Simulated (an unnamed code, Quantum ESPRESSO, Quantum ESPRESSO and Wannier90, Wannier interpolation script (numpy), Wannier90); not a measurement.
**MoW: intrinsic spin Hall effect**

How well does MoW turn a charge current into a spin current?

Method: PBE, plane waves, spinors with spin–orbit coupling; Wannier interpolation, in Quantum ESPRESSO and Wannier90.

### 1. Starting point

It takes space group Cmmm (No. 65, orthorhombic). Conventional cell: a = 3.159 Å, b = 4.469 Å, c = 4.487 Å, α = 90.00°, β = 90.00°, γ = 90.00°. Nearest to Mo lie 4 Mo at 2.74 Å and 4 W at 2.74 Å. W has 4 W at 2.74 Å and 4 Mo at 2.74 Å nearest. Farther neighbours are not listed.

The cell is taken from the Materials Project. The cell comes from a database of computed structures and need not be a phase that has been made.

### 2. The state with spin–orbit coupling

Without spin–orbit coupling the spin Hall conductivity of a non-magnetic crystal vanishes, so the run uses two-component states. It also sets the energy scale for the windows of the Wannier step.

Contents of scf.in:

```
&control
  calculation = 'scf', prefix = 'w', outdir = './tmp', pseudo_dir = './pseudo'
/
&system
  ibrav = 0, nat = 2, ntyp = 2
  ecutwfc = 68
  occupations = 'smearing', smearing = 'fd', degauss = 0.003675
  nbnd = 55
  noncolin = .true., lspinorb = .true.
/
&electrons
  conv_thr = 1e-09, mixing_beta = 0.4, mixing_mode = 'plain', electron_maxstep = 100
/
CELL_PARAMETERS angstrom
 1.57928270 -2.23429939 0.00000000
 1.57928270 2.23429939 0.00000000
 0.00000000 0.00000000 4.48659404
ATOMIC_SPECIES
 Mo 1.0 Mo.upf
 W 1.0 W.upf
ATOMIC_POSITIONS crystal
 Mo 0.00000000 0.00000000 0.00000000
 W 0.50000000 0.50000000 0.50000000
K_POINTS automatic
 8 8 5 0 0 0
```

Run with:

```console
$ OMP_NUM_THREADS=1 mpirun -n 4 pw.x -nk 4 -in scf.in > scf.out
```

What it wrote:

```text
[excerpt: banner, timings and solver notes left out]
Program PWSCF v.7.5 starts
     bravais-lattice index     =            0
     lattice parameter (alat)  =       5.1705  a.u.
     unit-cell volume          =     213.6705 (a.u.)^3
     number of atoms/cell      =            2
     number of atomic types    =            2
     number of electrons       =        28.00
     number of Kohn-Sham states=           55
     kinetic-energy cutoff     =      68.0000  Ry
     charge density cutoff     =     272.0000  Ry
     scf convergence threshold =      1.0E-09
     mixing beta               =       0.4000
     number of iterations used =            8  plain     mixing
     Exchange-correlation= PBE
                           (   1   4   3   4   0   0   0)
     Non magnetic calculation with spin-orbit
     celldm(1)=   5.170474  celldm(2)=   0.000000  celldm(3)=   0.000000
     celldm(4)=   0.000000  celldm(5)=   0.000000  celldm(6)=   0.000000
     crystal axes: (cart. coord. in units of alat)
               a(1) = (   0.577203  -0.816601   0.000000 )
               a(2) = (   0.577203   0.816601   0.000000 )
               a(3) = (   0.000000   0.000000   1.639779 )
     reciprocal axes: (cart. coord. in units 2 pi/alat)
               b(1) = (  0.866247 -0.612294  0.000000 )
               b(2) = (  0.866247  0.612294 -0.000000 )
               b(3) = ( -0.000000  0.000000  0.609838 )
     PseudoPot. # 1 for Mo read from file:
     ./pseudo/Mo.upf
     Pseudo is Norm-conserving + core correction, Zval = 14.0
     Generated using ONCVPSP code by D. R. Hamann
     PseudoPot. # 2 for W  read from file:
     ./pseudo/W.upf
     Pseudo is Norm-conserving + core correction, Zval = 14.0
     Generated using ONCVPSP code by D. R. Hamann
     atomic species   valence    mass     pseudopotential
     Mo               14.00     1.00000     Mo( 1.00)
     W                14.00     1.00000     W ( 1.00)
      8 Sym. Ops., with inversion, found
   Cartesian axes
     site n.     atom                  positions (alat units)
         1        Mo     tau(   1) = (   0.0000000   0.0000000   0.0000000  )
         2        W      tau(   2) = (   0.5772027   0.0000000   0.8198894  )
     number of k points=    63  Fermi-Dirac smearing, width (Ry)=  0.0037
                       cart. coord. in units 2pi/alat
        k(    1) = (   0.0000000   0.0000000   0.0000000), wk =   0.0031250
        k(    2) = (   0.0000000   0.0000000   0.1219677), wk =   0.0062500
[... cut ...]
   -14.0962 -14.0962 -13.8163 -13.8163 -12.9403 -12.9403 -12.4159 -12.4159
    15.9978  15.9978  16.2298  16.2298  16.3080  16.3080  18.3882  18.3882
    22.8763  22.8763  23.6314  23.6314  24.4598  24.4598  25.9662  25.9662
    26.1772  26.1772  26.5060  26.5060  27.7462  27.7462  29.3119  29.3119
    30.9213  30.9213  30.9849  30.9849  33.0706  33.0706  33.5334  33.5334
    38.8382  38.8382  39.7618  39.7618  43.4926  43.4926  43.5869
          k =-0.8662 0.0000 0.1220 (  2036 PWs)   bands (ev):
   -51.9443 -51.9443 -39.1182 -39.1182 -23.5757 -23.5757 -15.2891 -15.2891
   -14.1154 -14.1154 -13.7817 -13.7817 -12.9434 -12.9434 -12.4633 -12.4633
    16.3236  16.3236  16.5540  16.5540  16.6323  16.6323  18.8398  18.8398
    21.1896  21.1896  22.8950  22.8950  24.5311  24.5311  24.9986  24.9986
    26.0350  26.0350  26.1663  26.1663  27.6817  27.6817  29.9974  29.9974
    31.2007  31.2007  32.2819  32.2819  32.8987  32.8987  34.9185  34.9185
    38.2326  38.2326  41.0599  41.0599  42.6140  42.6140  43.1795
          k =-0.8662 0.0000 0.2439 (  2012 PWs)   bands (ev):
   -51.9442 -51.9442 -39.1188 -39.1188 -23.5736 -23.5736 -15.2577 -15.2577
   -14.1487 -14.1487 -13.7189 -13.7189 -12.9484 -12.9484 -12.5460 -12.5460
    16.9457  16.9457  17.2436  17.2436  17.6112  17.6112  19.1912  19.1912
    20.1361  20.1361  21.9270  21.9270  22.1581  22.1581  22.7864  22.7864
    26.0842  26.0842  27.5713  27.5713  28.0981  28.0981  29.8425  29.8425
    31.8988  31.8988  32.4997  32.4997  34.5226  34.5226  36.7244  36.7244
    37.7619  37.7619  40.7656  40.7656  41.4427  41.4427  42.5982
     the Fermi energy is    21.7436 ev
!    total energy              =    -292.54840682 Ry
     estimated scf accuracy    <          5.7E-10 Ry
     smearing contrib. (-TS)   =      -0.00057998 Ry
     internal energy E=F+TS    =    -292.54782684 Ry
     The total energy is F=E-TS. E is the sum of the following terms:
     one-electron contribution =     -34.00367183 Ry
     hartree contribution      =      33.95711003 Ry
     xc contribution           =     -53.87750901 Ry
     ewald contribution        =    -238.62375603 Ry
     convergence has been achieved in  10 iterations
     XML data file, charge density, pseudopotentials, collected wavefunctions
     Called by init_run:
     Called by electrons:
     Called by c_bands:
     Called by *egterg:
     Called by h_psi:
                                        0.00s GPU  (     703 calls)
     General routines
     Parallel routines
=------------------------------------------------------------------------------=
   JOB DONE.
=------------------------------------------------------------------------------=
=------------------------------------------------------------------------------=
   JOB DONE.
=------------------------------------------------------------------------------=
```

Run time: 67 s. Hardware: 4 MPI ranks of Arm Neoverse V1, shared host.

Numbers from this step:

- Fermi energy: 21.74 eV

The run, held to time reversal, converged; its Fermi energy lies at 21.74 eV on this program's zero.

### 3. Reference path

A path that lies mostly off the mesh serves as the test of the interpolation.

Contents of bands.in:

```
&control
  calculation = 'bands', prefix = 'w', outdir = './tmp', pseudo_dir = './pseudo', verbosity = 'low'
/
&system
  ibrav = 0, nat = 2, ntyp = 2
  ecutwfc = 68
  occupations = 'smearing', smearing = 'fd', degauss = 0.003675
  nbnd = 55
  noncolin = .true., lspinorb = .true.
/
&electrons
  conv_thr = 1e-09, mixing_beta = 0.4, mixing_mode = 'plain', electron_maxstep = 100, diago_full_acc = .true.
/
CELL_PARAMETERS angstrom
 1.57928270 -2.23429939 0.00000000
 1.57928270 2.23429939 0.00000000
 0.00000000 0.00000000 4.48659404
ATOMIC_SPECIES
 Mo 1.0 Mo.upf
 W 1.0 W.upf
ATOMIC_POSITIONS crystal
 Mo 0.00000000 0.00000000 0.00000000
 W 0.50000000 0.50000000 0.50000000
K_POINTS crystal_b
6
 0.00000000 0.00000000 0.00000000 10
 -0.50000000 0.50000000 0.00000000 10
 -0.37490420 0.62509580 0.00000000 10
 0.37490420 0.37490420 0.00000000 10
 0.00000000 0.00000000 0.00000000 10
 0.00000000 0.00000000 0.50000000 10
```

Run with:

```console
$ OMP_NUM_THREADS=1 mpirun -n 4 pw.x -nk 4 -in bands.in > bands.out
```

What it wrote:

```text
[excerpt: banner, timings and solver notes left out]
[banner, memory and clock lines left out]
     bravais-lattice index     =            0
     lattice parameter (alat)  =       5.1705  a.u.
     unit-cell volume          =     213.6705 (a.u.)^3
     number of atoms/cell      =            2
     number of atomic types    =            2
     number of electrons       =        28.00
     number of Kohn-Sham states=           55
     kinetic-energy cutoff     =      68.0000  Ry
     charge density cutoff     =     272.0000  Ry
     Exchange-correlation= PBE
[...]
-52.0649 -52.0649 -39.3382 -39.3382 -23.2851 -23.2851 -14.8436 -14.8436
   -13.6272 -13.6272 -13.1361 -13.1361 -12.4777 -12.4777 -12.0407 -12.0407
    14.7892  14.7892  16.4017  16.4017  19.3108  19.3108  19.3215  19.3215
    19.9797  19.9797  20.1425  20.1425  22.7710  22.7710  22.9055  22.9055
    23.4056  23.4056  23.5697  23.5697  23.6203  23.6203  24.5232  24.5232
    36.2778  36.2778  36.8685  36.8685  37.5598  37.5598  38.5005  38.5005
    40.6264  40.6264  40.9537  40.9537  43.5714  43.5714  43.6400
     XML data file, pseudopotentials, collected wavefunctions
                                        0.00s GPU  (     792 calls)
                                        0.00s GPU  (     792 calls)
```

The job ended after 52 s (4 MPI ranks).

### 4. Non-self-consistent run

This interface needs every point of a uniform mesh, without symmetry, and many empty states for the outer window.

Contents of nscf.in:

```
&control
  calculation = 'nscf', prefix = 'w', outdir = './tmp', pseudo_dir = './pseudo', verbosity = 'low'
/
&system
  ibrav = 0, nat = 2, ntyp = 2
  ecutwfc = 68
  occupations = 'smearing', smearing = 'fd', degauss = 0.003675
  nbnd = 90
  noncolin = .true., lspinorb = .true.
  nosym = .true., noinv = .true.
/
&electrons
  conv_thr = 1e-09, mixing_beta = 0.4, mixing_mode = 'plain', electron_maxstep = 100, diago_full_acc = .true.
/
CELL_PARAMETERS angstrom
 1.57928270 -2.23429939 0.00000000
 1.57928270 2.23429939 0.00000000
 0.00000000 0.00000000 4.48659404
ATOMIC_SPECIES
 Mo 1.0 Mo.upf
 W 1.0 W.upf
ATOMIC_POSITIONS crystal
 Mo 0.00000000 0.00000000 0.00000000
 W 0.50000000 0.50000000 0.50000000
K_POINTS crystal
75
 0.0000000000 0.0000000000 0.0000000000 0.01333333
 0.0000000000 0.0000000000 0.3333333333 0.01333333
 0.0000000000 0.0000000000 0.6666666667 0.01333333
 ... (the rest of the uniform mesh)
```

Run with:

```console
$ OMP_NUM_THREADS=1 mpirun -n 4 pw.x -nk 4 -in nscf.in > nscf.out
```

What it wrote:

```text
[excerpt: banner, timings and solver notes left out]
[banner, memory and clock lines left out]
     bravais-lattice index     =            0
     lattice parameter (alat)  =       5.1705  a.u.
     unit-cell volume          =     213.6705 (a.u.)^3
     number of atoms/cell      =            2
     number of atomic types    =            2
     number of electrons       =        28.00
     number of Kohn-Sham states=           90
     kinetic-energy cutoff     =      68.0000  Ry
     charge density cutoff     =     272.0000  Ry
[...]
45.1983  45.1983  46.9431  46.9431  49.1572  49.1572  49.7112  49.7112
    50.2754  50.2754  51.0710  51.0710  52.2138  52.2138  53.9319  53.9319
    55.3845  55.3845  56.1977  56.1977  56.5241  56.5241  56.9468  56.9468
    61.3023  61.3023  61.6927  61.6927  62.8756  62.8756  63.6544  63.6544
    64.7411  64.7411
     the Fermi energy is    21.7840 ev
     (compare with:    21.7436 eV, computed in scf)
     XML data file, pseudopotentials, collected wavefunctions
                                        0.00s GPU  (    1223 calls)
                                        0.00s GPU  (    1223 calls)
```

It took 2.6 min on 4 MPI ranks.

### 5. The interface to Wannier90

Overlaps between neighbouring points give spreads and the position operator; the spin matrices serve the spin current.

Contents of pw2wan.in:

```
&inputpp
  outdir = './tmp', prefix = 'w', seedname = 'w'
  write_mmn = .true., write_amn = .true., write_spn = .true., spn_formatted = .true.
/
```

Run with:

```console
$ OMP_NUM_THREADS=1 mpirun -n 4 pw2wannier90.x -in pw2wan.in > pw2wannier90.out
```

What it wrote:

```text
[excerpt: banner, timings and solver notes left out]
[banner, memory and clock lines left out]
     Reading nscf_save data
     ./tmp/w.save/
     IMPORTANT: XC functional enforced from input :
     Exchange-correlation= PBE
                           (   1   4   3   4   0   0   0)
     Any further DFT definition will be discarded
     Please, verify this is what you really want
     Reading collected, re-writing distributed wavefunctions
      Spin CASE ( non-collinear )
  Wannier mode is: standalone
  -----------------
  *** Reading nnkp
  -----------------
[...]
0.000000    0.000000    0.000000  1  1  1    1.000000
[... cut ...]
  *** Compute  A projections
  Number of local k points =       75
  AMN calculated
  ---------------
  *** Compute  M
  ---------------
  Number of local k points =       75
  MMN calculated
  ------------------
  *** Compute  Spin
  ------------------
  Number of local k points =       75
  SPIN calculated
  *** Orbital terms are not computed
  *** SHC terms are not computed
  ----------------
  *** Write bands
  ----------------
  *** Plot info is not printed
  *** Parity info is not printed
  ------------
  *** Stop pp
  ------------
     Internal routines:
     Internal routines:
```

Elapsed: 28 s, on 4 MPI ranks.

### 6. Subspace and localisation

Wannier90 first disentangles the subspace, then fixes the gauge.

Contents of w.win:

```
num_wann = 36
num_bands = 74
exclude_bands = 1-16
dis_win_max = 63.23
dis_froz_max = 24.74
dis_num_iter = 200
dis_conv_tol = 1e-7
dis_mix_ratio = 0.8
num_iter = 200
conv_tol = 1e-6
conv_window = 4
num_print_cycles = 50
guiding_centres = true
spinors = true
spn_formatted = true
write_u_matrices = true
begin projections
f=0.000000,0.000000,0.000000:s;p;d
f=0.500000,0.500000,0.500000:s;p;d
end projections
begin unit_cell_cart
ang
 1.57928270 -2.23429939 0.00000000
 1.57928270 2.23429939 0.00000000
 0.00000000 0.00000000 4.48659404
end unit_cell_cart
begin atoms_frac
Mo 0.00000000 0.00000000 0.00000000
W 0.50000000 0.50000000 0.50000000
end atoms_frac
mp_grid = 5 5 3
begin kpoints
 0.0000000000 0.0000000000 0.0000000000
 0.0000000000 0.0000000000 0.3333333333
 0.0000000000 0.0000000000 0.6666666667
 ... (the rest of the uniform mesh)
end kpoints
```

Run with:

```console
$ OMP_NUM_THREADS=1 mpirun -n 4 wannier90.x w > wannier90.out
```

What it wrote:

```text
[excerpt: banners, tables of k-points and intermediate centres left out]
                                    SYSTEM
                                    ------
                              Lattice Vectors (Ang)
                    a_1     1.579283  -2.234299   0.000000
                    a_2     1.579283   2.234299   0.000000
                    a_3     0.000000   0.000000   4.486594
                   Unit Cell Volume:      31.66271  (Ang^3)
                        Reciprocal-Space Vectors (Ang^-1)
                    b_1     1.989253  -1.406075   0.000000
                    b_2     1.989253   1.406075  -0.000000
                    b_3    -0.000000   0.000000   1.400435
 *----------------------------------------------------------------------------*
 |   Site       Fractional Coordinate          Cartesian Coordinate (Ang)     |
 +----------------------------------------------------------------------------+
 | mo   1   0.00000   0.00000   0.00000   |    0.00000   0.00000   0.00000    |
 | w    1   0.50000   0.50000   0.50000   |    1.57928   0.00000   2.24330    |
 *----------------------------------------------------------------------------*
                                ------------
                                K-POINT GRID
[... cut ...]
  WF centre and spread   18  ( -0.000000,  0.000000,  0.000000 )     0.89803710
  WF centre and spread   19  (  0.728814, -0.000004,  2.243298 )     1.12169695
  WF centre and spread   20  (  0.728807, -0.000010,  2.243297 )     1.12160270
  WF centre and spread   21  (  1.579271, -0.623478,  2.830910 )     1.09877848
  WF centre and spread   22  (  1.579320,  0.623477,  2.830921 )     1.09871820
  WF centre and spread   23  (  2.429766, -0.000002,  2.243299 )     1.12146281
  WF centre and spread   24  (  2.429760,  0.000009,  2.243298 )     1.12155935
  WF centre and spread   25  (  1.579281,  0.623488,  1.655678 )     1.09863982
  WF centre and spread   26  (  1.579243, -0.623478,  1.655674 )     1.09870482
  WF centre and spread   27  (  1.579283, -0.000001,  2.243295 )     0.99381423
  WF centre and spread   28  (  1.579283, -0.000000,  2.243297 )     0.99376558
  WF centre and spread   29  (  1.579281,  0.000000,  2.243298 )     0.99798689
  WF centre and spread   30  (  1.579282,  0.000000,  2.243297 )     0.99793902
  WF centre and spread   31  (  1.579281,  0.623474,  2.830926 )     1.09870371
  WF centre and spread   32  (  1.579240, -0.623480,  2.830917 )     1.09872829
  WF centre and spread   33  (  1.579272, -0.623483,  1.655676 )     1.09872656
  WF centre and spread   34  (  1.579323,  0.623482,  1.655676 )     1.09869715
  WF centre and spread   35  (  1.579281, -0.000001,  2.243297 )     0.97715468
  WF centre and spread   36  (  1.579282, -0.000000,  2.243297 )     0.97715641
  Sum of centres and spreads ( 28.427071, -0.000009, 40.379383 )    38.60309571
         Spreads (Ang^2)       Omega I      =    32.578389566
        ================       Omega D      =     0.005876770
                               Omega OD     =     6.018829394
    Final Spread (Ang^2)       Omega Total  =    38.603095730
 Writing checkpoint file w.chk... done
 *---------------------------------------------------------------------------*
 |                               PLOTTING                                    |
 *---------------------------------------------------------------------------*
 *===========================================================================*
 *===========================================================================*
 All done: wannier90 exiting
```

Wannier90's subspace iteration was stopped at its cap, which is common practice; the check of the interpolation is the first test of the model.

Numbers from this step:

```
gauge-invariant spread : 32.58 Å²
diagonal spread        : 0.005877 Å²
off-diagonal spread    : 6.019 Å²
total spread           : 38.60 Å²
```

(Continued in part 2 of 2.)

[Logs and program files are shortened in this print: banners, set-up blocks, solver, clock and traceback lines can be left out without a mark of their own.]

[Logs are printed without paths, hosts, clocks, repeated set-up lines and the standing remarks that a program may print on its own settings, such as how far it seeks lower states.]

[Hosts, paths, dates, database ids (printed as entryN), source tags and the programs' standing remarks are cut or masked in the printed files.]

[Where a cell is said to come from a database of computed structures, the database is the Materials Project.]

[Lattice constants of own cells that a recipe calls measured were typed without a cited source.]
